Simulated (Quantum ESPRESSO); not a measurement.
# Bands by layer and vacuum level of bilayer T-TiS2, part 5 of 7

Aim: the bands that angle-resolved photoemission would see on bilayer T-TiS2, and the vacuum level.

Quantum ESPRESSO 7.5; DFT, PBEsol, plane waves, ultrasoft GBRV pseudopotentials, scalar-relativistic.

So far. Step 2 (The crystal that the slab is cut from: self-consistent …): The run ends at a pressure of -3.58 GPa, with forces up to 0.29 eV/Å. Step 4 (Projected DOS and spectra): The DOS rests on a finite mesh, so a small value at the Fermi level is uncertain. At the Fermi level the DOS is 0.52 states/eV a cell, and on the broadened curves Ti 3d holds 47 % of the total there.

### 6. Self-consistent run

The self-consistent run comes first.

scf.in

```
&control
  calculation = 'scf'
  prefix = 'pes'
  outdir = './tmp'
  pseudo_dir = './pp'
  tprnfor = .true.
/
&system
  ibrav = 0
  nat = 6
  ntyp = 2
  ecutwfc = 40.0
  ecutrho = 200.0
  occupations = 'smearing'
  nbnd = 32
  smearing = 'fd'
  degauss = 0.00147
/
&electrons
  conv_thr = 3.6e-08
  mixing_beta = 0.3
  electron_maxstep = 120
  mixing_mode = 'local-TF'
/
ATOMIC_SPECIES
S 32.0600 s_pbesol_v1.4.uspp.F.UPF
Ti 47.8670 ti_pbesol_v1.4.uspp.F.UPF
CELL_PARAMETERS angstrom
 3.412000230 0.000000000 0.000000000
 -1.706000110 2.954877500 0.000000000
 0.000000000 0.000000000 23.542501320
ATOMIC_POSITIONS crystal
S 0.333333330 0.666666670 0.672571650
Ti 0.000000000 0.000000000 0.613340460
S 0.666666670 0.333333330 0.554269570
S 0.333333330 0.666666670 0.445730430
Ti 0.000000000 0.000000000 0.386659540
S 0.666666670 0.333333330 0.327428350
K_POINTS automatic
12 12 1 0 0 0
```

Launch:

```
> OMP_NUM_THREADS=1 mpirun -n 4 pw.x -nk 4 -in scf.in > scf.out
```

The log of the run:

```text
[banner, memory and clock lines left out]
Program PWSCF v.7.5 starts

          URL

     Message from routine setup:
     using ibrav=0 with symmetry is DISCOURAGED, use correct ibrav instead

     G-vector sticks info

     bravais-lattice index     =            0
     lattice parameter (alat)  =       6.4477  a.u.
     unit-cell volume          =    1601.7611 (a.u.)^3
     number of atoms/cell      =            6
     number of atomic types    =            2
     number of electrons       =        48.00
     number of Kohn-Sham states=           32
     kinetic-energy cutoff     =      40.0000  Ry
     charge density cutoff     =     200.0000  Ry
     scf convergence threshold =      3.6E-08
     mixing beta               =       0.3000
     number of iterations used =            8  local-TF  mixing
     Exchange-correlation= SLA  PW   PSX  PSC
                           (   1   4  10   8   0   0   0)

     celldm(1)=   6.447746  celldm(2)=   0.000000  celldm(3)=   0.000000
     celldm(4)=   0.000000  celldm(5)=   0.000000  celldm(6)=   0.000000

     crystal axes: (cart. coord. in units of alat)
               a(1) = (   1.000000   0.000000   0.000000 )
               a(2) = (  -0.500000   0.866025   0.000000 )
               a(3) = (   0.000000   0.000000   6.899912 )

     reciprocal axes: (cart. coord. in units 2 pi/alat)
               b(1) = (  1.000000  0.577351 -0.000000 )
               b(2) = (  0.000000  1.154701  0.000000 )
               b(3) = (  0.000000 -0.000000  0.144929 )

     PseudoPot. # 1 for S  read from file:
     ./pp/s_pbesol_v1.4.uspp.F.UPF
     Pseudo is Ultrasoft + core correction, Zval =  6.0
     Generated by new atomic code, or converted to UPF format
     Using radial grid of  907 points,  6 beta functions with:
                l(1) =   0
                l(2) =   0
                l(3) =   1
                l(4) =   1
                l(5) =   2
                l(6) =   2
     Q(r) pseudized with  8 coefficients,  rinner =    1.300   1.300   1.300
                                                       1.300   1.300

     PseudoPot. # 2 for Ti read from file:
     ./pp/ti_pbesol_v1.4.uspp.F.UPF
     Pseudo is Ultrasoft + core correction, Zval = 12.0
     Generated by new atomic code, or converted to UPF format
     Using radial grid of  851 points,  6 beta functions with:
                l(1) =   0
                l(2) =   0
                l(3) =   1
                l(4) =   1
                l(5) =   2
                l(6) =   2
     Q(r) pseudized with  6 coefficients,  rinner =    1.000   1.000   1.000
                                                       1.000   1.000

     atomic species   valence    mass     pseudopotential
     S                 6.00    32.06000     S ( 1.00)
     Ti               12.00    47.86700     Ti( 1.00)

     12 Sym. Ops., with inversion, found

   Cartesian axes

     site n.     atom                  positions (alat units)
         1        S      tau(   1) = (  -0.0000000   0.5773500   4.6406852  )
         2        Ti     tau(   2) = (   0.0000000   0.0000000   4.2319952  )
         3        S      tau(   3) = (   0.5000000   0.2886750   3.8244113  )
         4        S      tau(   4) = (  -0.0000000   0.5773500   3.0755007  )
         5        Ti     tau(   5) = (   0.0000000   0.0000000   2.6679168  )
         6        S      tau(   6) = (   0.5000000   0.2886750   2.2592268  )

     number of k points=    19  Fermi-Dirac smearing, width (Ry)=  0.0015
                       cart. coord. in units 2pi/alat
        k(    1) = (   0.0000000   0.0000000   0.0000000), wk =   0.0138889
        k(    2) = (   0.0000000   0.0962251   0.0000000), wk =   0.0833333
        k(    3) = (   0.0000000   0.1924502   0.0000000), wk =   0.0833333
        k(    4) = (   0.0000000   0.2886753   0.0000000), wk =   0.0833333
        k(    5) = (   0.0000000   0.3849004   0.0000000), wk =   0.0833333
        k(    6) = (   0.0000000   0.4811254   0.0000000), wk =   0.0833333
        k(    7) = (   0.0000000  -0.5773505   0.0000000), wk =   0.0416667
        k(    8) = (   0.0833333   0.1443376   0.0000000), wk =   0.0833333
        k(    9) = (   0.0833333   0.2405627   0.0000000), wk =   0.1666667
        k(   10) = (   0.0833333   0.3367878   0.0000000), wk =   0.1666667
        k(   11) = (   0.0833333   0.4330129   0.0000000), wk =   0.1666667
        k(   12) = (   0.0833333   0.5292380   0.0000000), wk =   0.1666667
        k(   13) = (   0.1666667   0.2886753   0.0000000), wk =   0.0833333
        k(   14) = (   0.1666667   0.3849004   0.0000000), wk =   0.1666667
        k(   15) = (   0.1666667   0.4811254   0.0000000), wk =   0.1666667
        k(   16) = (   0.1666667   0.5773505   0.0000000), wk =   0.0833333
        k(   17) = (   0.2500000   0.4330129   0.0000000), wk =   0.0833333
        k(   18) = (   0.2500000   0.5292380   0.0000000), wk =   0.1666667
        k(   19) = (   0.3333333   0.5773505   0.0000000), wk =   0.0277778

     Dense  grid:    76683 G-vectors     FFT dimensions: (  30,  30, 216)

     Smooth grid:    54665 G-vectors     FFT dimensions: (  25,  25, 180)

     Check: negative core charge=   -0.000002

     Initial potential from superposition of free atoms

     starting charge      45.9998, renormalised to      48.0000

     negative rho (up, down):  6.078E-03 0.000E+00
     Starting wfcs are   36 randomized atomic wfcs

     per-process dynamical memory:    71.4 Mb

     Self-consistent Calculation

     iteration #  1     ecut=    40.00 Ry     beta= 0.30
     Davidson diagonalization with overlap
     ethr =  1.00E-02,  avg # of iterations =  2.6

     Threshold (ethr) on eigenvalues was too large:
     Diagonalizing with lowered threshold

     Davidson diagonalization with overlap
     ethr =  6.55E-04,  avg # of iterations =  2.0

     negative rho (up, down):  4.831E-03 0.000E+00

     total energy              =    -335.00170530 Ry
     estimated scf accuracy    <       0.39753309 Ry

     iteration #  2     ecut=    40.00 Ry     beta= 0.30
     Davidson diagonalization with overlap
     ethr =  8.28E-04,  avg # of iterations =  1.0

     negative rho (up, down):  3.132E-03 0.000E+00

     total energy              =    -334.89287548 Ry
     estimated scf accuracy    <       0.27638024 Ry

     iteration #  3     ecut=    40.00 Ry     beta= 0.30
     Davidson diagonalization with overlap
     ethr =  5.76E-04,  avg # of iterations =  2.0

     negative rho (up, down):  2.772E-03 0.000E+00

     total energy              =    -334.92320413 Ry
     estimated scf accuracy    <       0.05765088 Ry

[...]
iteration # 11     ecut=    40.00 Ry     beta= 0.30
     Davidson diagonalization with overlap
     ethr =  1.75E-06,  avg # of iterations =  4.4

     negative rho (up, down):  4.546E-03 0.000E+00

     total energy              =    -334.92147520 Ry
     estimated scf accuracy    <       0.00017093 Ry

     iteration # 12     ecut=    40.00 Ry     beta= 0.30
     Davidson diagonalization with overlap
     ethr =  3.56E-07,  avg # of iterations =  1.3

     negative rho (up, down):  5.290E-03 0.000E+00

     total energy              =    -334.92148216 Ry
     estimated scf accuracy    <       0.00009639 Ry

     iteration # 13     ecut=    40.00 Ry     beta= 0.30
     Davidson diagonalization with overlap
     ethr =  2.01E-07,  avg # of iterations =  2.0

     negative rho (up, down):  5.314E-03 0.000E+00

     total energy              =    -334.92149679 Ry
     estimated scf accuracy    <       0.00001107 Ry

     iteration # 14     ecut=    40.00 Ry     beta= 0.30
     Davidson diagonalization with overlap
     ethr =  2.31E-08,  avg # of iterations =  3.1

     negative rho (up, down):  5.294E-03 0.000E+00

     total energy              =    -334.92149609 Ry
     estimated scf accuracy    <       0.00000776 Ry

     iteration # 15     ecut=    40.00 Ry     beta= 0.30
     Davidson diagonalization with overlap
     ethr =  1.62E-08,  avg # of iterations =  1.3

     negative rho (up, down):  5.256E-03 0.000E+00

     total energy              =    -334.92149578 Ry
     estimated scf accuracy    <       0.00000308 Ry

     iteration # 16     ecut=    40.00 Ry     beta= 0.30
     Davidson diagonalization with overlap
     ethr =  6.41E-09,  avg # of iterations =  3.8

     negative rho (up, down):  5.257E-03 0.000E+00

     total energy              =    -334.92149691 Ry
     estimated scf accuracy    <       0.00001150 Ry

     iteration # 17     ecut=    40.00 Ry     beta= 0.30
     Davidson diagonalization with overlap
     ethr =  6.41E-09,  avg # of iterations =  2.0

     negative rho (up, down):  5.249E-03 0.000E+00

     total energy              =    -334.92149657 Ry
     estimated scf accuracy    <       0.00000337 Ry

     iteration # 18     ecut=    40.00 Ry     beta= 0.30
     Davidson diagonalization with overlap
     ethr =  6.41E-09,  avg # of iterations =  1.4

     negative rho (up, down):  5.269E-03 0.000E+00

     total energy              =    -334.92149623 Ry
     estimated scf accuracy    <       0.00000124 Ry

     iteration # 19     ecut=    40.00 Ry     beta= 0.30
     Davidson diagonalization with overlap
     ethr =  2.58E-09,  avg # of iterations =  3.2

     negative rho (up, down):  5.281E-03 0.000E+00

     total energy              =    -334.92149654 Ry
     estimated scf accuracy    <       0.00000008 Ry

     iteration # 20     ecut=    40.00 Ry     beta= 0.30
     Davidson diagonalization with overlap
     ethr =  1.57E-10,  avg # of iterations =  4.2

     negative rho (up, down):  5.279E-03 0.000E+00

     total energy              =    -334.92149655 Ry
     estimated scf accuracy    <       0.00000004 Ry

     iteration # 21     ecut=    40.00 Ry     beta= 0.30
     Davidson diagonalization with overlap
     ethr =  9.29E-11,  avg # of iterations =  3.1

     negative rho (up, down):  5.282E-03 0.000E+00

     End of self-consistent calculation

          k = 0.0000 0.0000 0.0000 (  6941 PWs)   bands (ev):

   -56.6473 -56.6473 -32.9952 -32.9950 -32.9409 -32.9409 -32.9409 -32.9409
   -13.1492 -12.7693 -11.8112 -11.3494  -4.5339  -3.4545  -2.1967  -2.1967
    -2.1497  -2.1497  -1.1877   0.2546   0.6006   0.6006   0.7670   0.7670
     1.1447   1.1447   1.1630   1.1630   1.8031   2.2200   4.3180   4.3180

          k = 0.0000 0.0962 0.0000 (  6885 PWs)   bands (ev):

   -56.6465 -56.6465 -32.9934 -32.9932 -32.9500 -32.9500 -32.9429 -32.9429
   -13.0665 -12.6881 -11.7778 -11.3328  -4.4467  -3.3925  -2.4789  -2.3333
    -2.1713  -2.1133  -0.8758  -0.1384   0.0711   0.2009   0.3362   0.3674
     1.3187   1.3462   1.5187   1.5608   1.9487   2.3907   4.0504   4.2335

          k = 0.0000 0.1925 0.0000 (  6885 PWs)   bands (ev):

   -56.6442 -56.6442 -32.9885 -32.9884 -32.9749 -32.9749 -32.9486 -32.9486
   -12.8293 -12.4569 -11.6839 -11.2886  -4.2130  -3.2716  -2.9568  -2.5835
    -2.1118  -2.0254  -1.2822  -1.0513  -0.4729  -0.3019  -0.1160   0.3100
     1.2757   1.3005   1.9480   1.9959   2.2004   2.5901   3.7462   3.8992

          k = 0.0000 0.2887 0.0000 (  6869 PWs)   bands (ev):

   -56.6411 -56.6411 -33.0090 -33.0090 -32.9816 -32.9814 -32.9563 -32.9563
   -12.4723 -12.1151 -11.5470 -11.2315  -3.9903  -3.3724  -3.1874  -2.7686
    -2.3250  -2.0696  -2.0071  -1.9436  -0.6685  -0.5315  -0.4624   0.0421
     1.0917   1.1702   2.1637   2.2445   2.3732   2.6767   3.6532   4.0552

          k = 0.0000 0.3849 0.0000 (  6845 PWs)   bands (ev):

[...]
k = 0.0000 0.4811 0.0000 (  6820 PWs)   bands (ev):

[...]
k = 0.0000-0.5774 0.0000 (  6806 PWs)   bands (ev):

[...]
k = 0.0833 0.1443 0.0000 (  6901 PWs)   bands (ev):

[...]
k = 0.0833 0.2406 0.0000 (  6880 PWs)   bands (ev):

[...]
k = 0.0833 0.3368 0.0000 (  6870 PWs)   bands (ev):

[...]
k = 0.0833 0.4330 0.0000 (  6810 PWs)   bands (ev):

[...]
k = 0.0833 0.5292 0.0000 (  6810 PWs)   bands (ev):

[...]
k = 0.1667 0.2887 0.0000 (  6863 PWs)   bands (ev):

[...]
k = 0.1667 0.3849 0.0000 (  6826 PWs)   bands (ev):

[...]
k = 0.1667 0.4811 0.0000 (  6811 PWs)   bands (ev):

[...]
k = 0.1667 0.5774 0.0000 (  6828 PWs)   bands (ev):

[...]
k = 0.2500 0.4330 0.0000 (  6800 PWs)   bands (ev):

[...]
k = 0.2500 0.5292 0.0000 (  6827 PWs)   bands (ev):

   -56.6337 -56.6337 -33.0511 -33.0511 -33.0119 -33.0119 -32.9657 -32.9656
   -11.3765 -11.2185 -11.1270 -11.1212  -4.0737  -4.0611  -3.7130  -3.4433
    -3.0039  -2.7870  -2.1915  -2.0232  -1.8992  -1.5383  -1.4454  -1.2867
     1.6895   1.7666   2.2203   2.3455   2.4043   2.4726   3.7103   3.9877

          k = 0.3333 0.5774 0.0000 (  6828 PWs)   bands (ev):

   -56.6333 -56.6333 -33.0344 -33.0344 -33.0341 -33.0341 -32.9649 -32.9648
   -11.2514 -11.2514 -11.0894 -11.0894  -3.8460  -3.8460  -3.6865  -3.4511
    -3.4511  -3.2373  -2.1959  -1.8369  -1.8369  -1.6651  -1.4868  -1.4868
     1.7868   1.8100   2.2585   2.2585   2.4698   2.4698   3.8740   3.8740

     the Fermi energy is     0.7458 ev

!    total energy              =    -334.92149654 Ry
     estimated scf accuracy    <       0.00000003 Ry
     smearing contrib. (-TS)   =      -0.00009236 Ry
     internal energy E=F+TS    =    -334.92140418 Ry

     The total energy is F=E-TS. E is the sum of the following terms:
     one-electron contribution =   -2106.21309483 Ry
     hartree contribution      =    1056.63710781 Ry
     xc contribution           =     -69.15177387 Ry
     ewald contribution        =     783.80635671 Ry

     convergence has been achieved in  21 iterations

     negative rho (up, down):  5.282E-03 0.000E+00

     Forces acting on atoms (cartesian axes, Ry/au):

     atom    1 type  1   force =     0.00000000    0.00000000    0.00185661
     atom    2 type  2   force =     0.00000000    0.00000000    0.00326657
     atom    3 type  1   force =     0.00000000   -0.00000000    0.00192189
     atom    4 type  1   force =     0.00000000    0.00000000   -0.00192189
     atom    5 type  2   force =    -0.00000000   -0.00000000   -0.00326657
     atom    6 type  1   force =     0.00000000    0.00000000   -0.00185661

     Total force =     0.005968     Total SCF correction =     0.000258

     XML data file, charge density, pseudopotentials, collected wavefunctions

                                        0.00s GPU  (     414 calls)
```

It took 40 s on 4 MPI ranks of Intel Xeon Platinum 8488C (Sapphire Rapids), shared host.

This step gave:

```yaml
free_energy: -4556.8391 eV
fermi_energy: 0.7458 eV
```

### 7. Planar potential and vacuum level

pp.x writes the bare plus Hartree potential and average.x takes its planar mean, whose flat part in the vacuum is the vacuum level.

pp.in

```
&inputpp
  prefix = 'pes'
  outdir = './tmp'
  filplot = 'v.dat'
  plot_num = 11
/
```

average.in

```
1
v.dat
1.0
400
3
3.779
```

Launch:

```
> OMP_NUM_THREADS=1 pp.x -in pp.in > pp.out
> OMP_NUM_THREADS=1 average.x < average.in > average.out
```

The log of the run:

```text
[banner, memory and clock lines left out]
Program POST-PROC v.7.5 starts

          URL

     ./tmp/pes.save/

     IMPORTANT: XC functional enforced from input :
     Exchange-correlation= PBESOL
                           (   1   4  10   8   0   0   0)
     Any further DFT definition will be discarded
     Please, verify this is what you really want

     G-vector sticks info

     Check: negative core charge=   -0.000002

     negative rho (up, down):  5.282E-03 0.000E+00

     Calling punch_plot, plot_num =  11
     Writing data to file  v.dat
     Message from routine chdens:
     namelist plot not found or invalid, exiting
```

Wall time 3.7 s (1 MPI rank).

Numbers from this step:

```yaml
work_function_upper_face: 5.827 eV
work_function_lower_face: 5.827 eV
```

The planar mean, electrostatic potential oscillates, so the rows of the table below give means over windows of 1 Å about each position, cut where the curve ends. Its maxima inside the range that stand out by 2 % of the span (Å: eV): 8.4: -5.97, 9.8: -6.13, 11.8: 4.23, 13.7: -6.13, 15.2: -5.97. Its minima: 7.8: -11.4, 9.1: -14.4, 10.5: -11.5, 13.1: -11.5, 14.4: -14.4, 15.8: -11.4.

From the Fermi level. Table of planar mean, electrostatic potential by z; means over each step:

| z (Å) | planar mean, electrostatic potential (eV) |
| --- | --- |
| 0 | 5.83 |
| 1 | 5.83 |
| 2 | 5.83 |
| 3 | 5.83 |
| 4 | 5.83 |
| 5 | 5.81 |
| 6 | 5.53 |
| 7 | -0.262 |
| 8 | -8.91 |
| 9 | -11.8 |
| 10 | -8.58 |
| 11 | -3.46 |
| 12 | 2.83 |
| 13 | -8.78 |
| 14 | -9.83 |
| 15 | -9.02 |
| 16 | -7.75 |
| 17 | 4.18 |
| 18 | 5.76 |
| 19 | 5.82 |
| 20 | 5.83 |
| 21 | 5.83 |
| 22 | 5.83 |
| 23 | 5.83 |

(Continued in part 6 of 7.)

[Logs are printed without paths, hosts, clocks, repeated set-up lines and the standing remarks that a program may print on its own settings, such as how far it seeks lower states.]

[Hosts, paths, dates, database ids (printed as entryN), source tags and the programs' standing remarks are cut or masked in the printed files.]

[Maps of the electrostatic potential energy from the unnamed code leave out the sawtooth potential of an applied field or a dipole correction, so their vacuum need not be flat; work functions include it.]
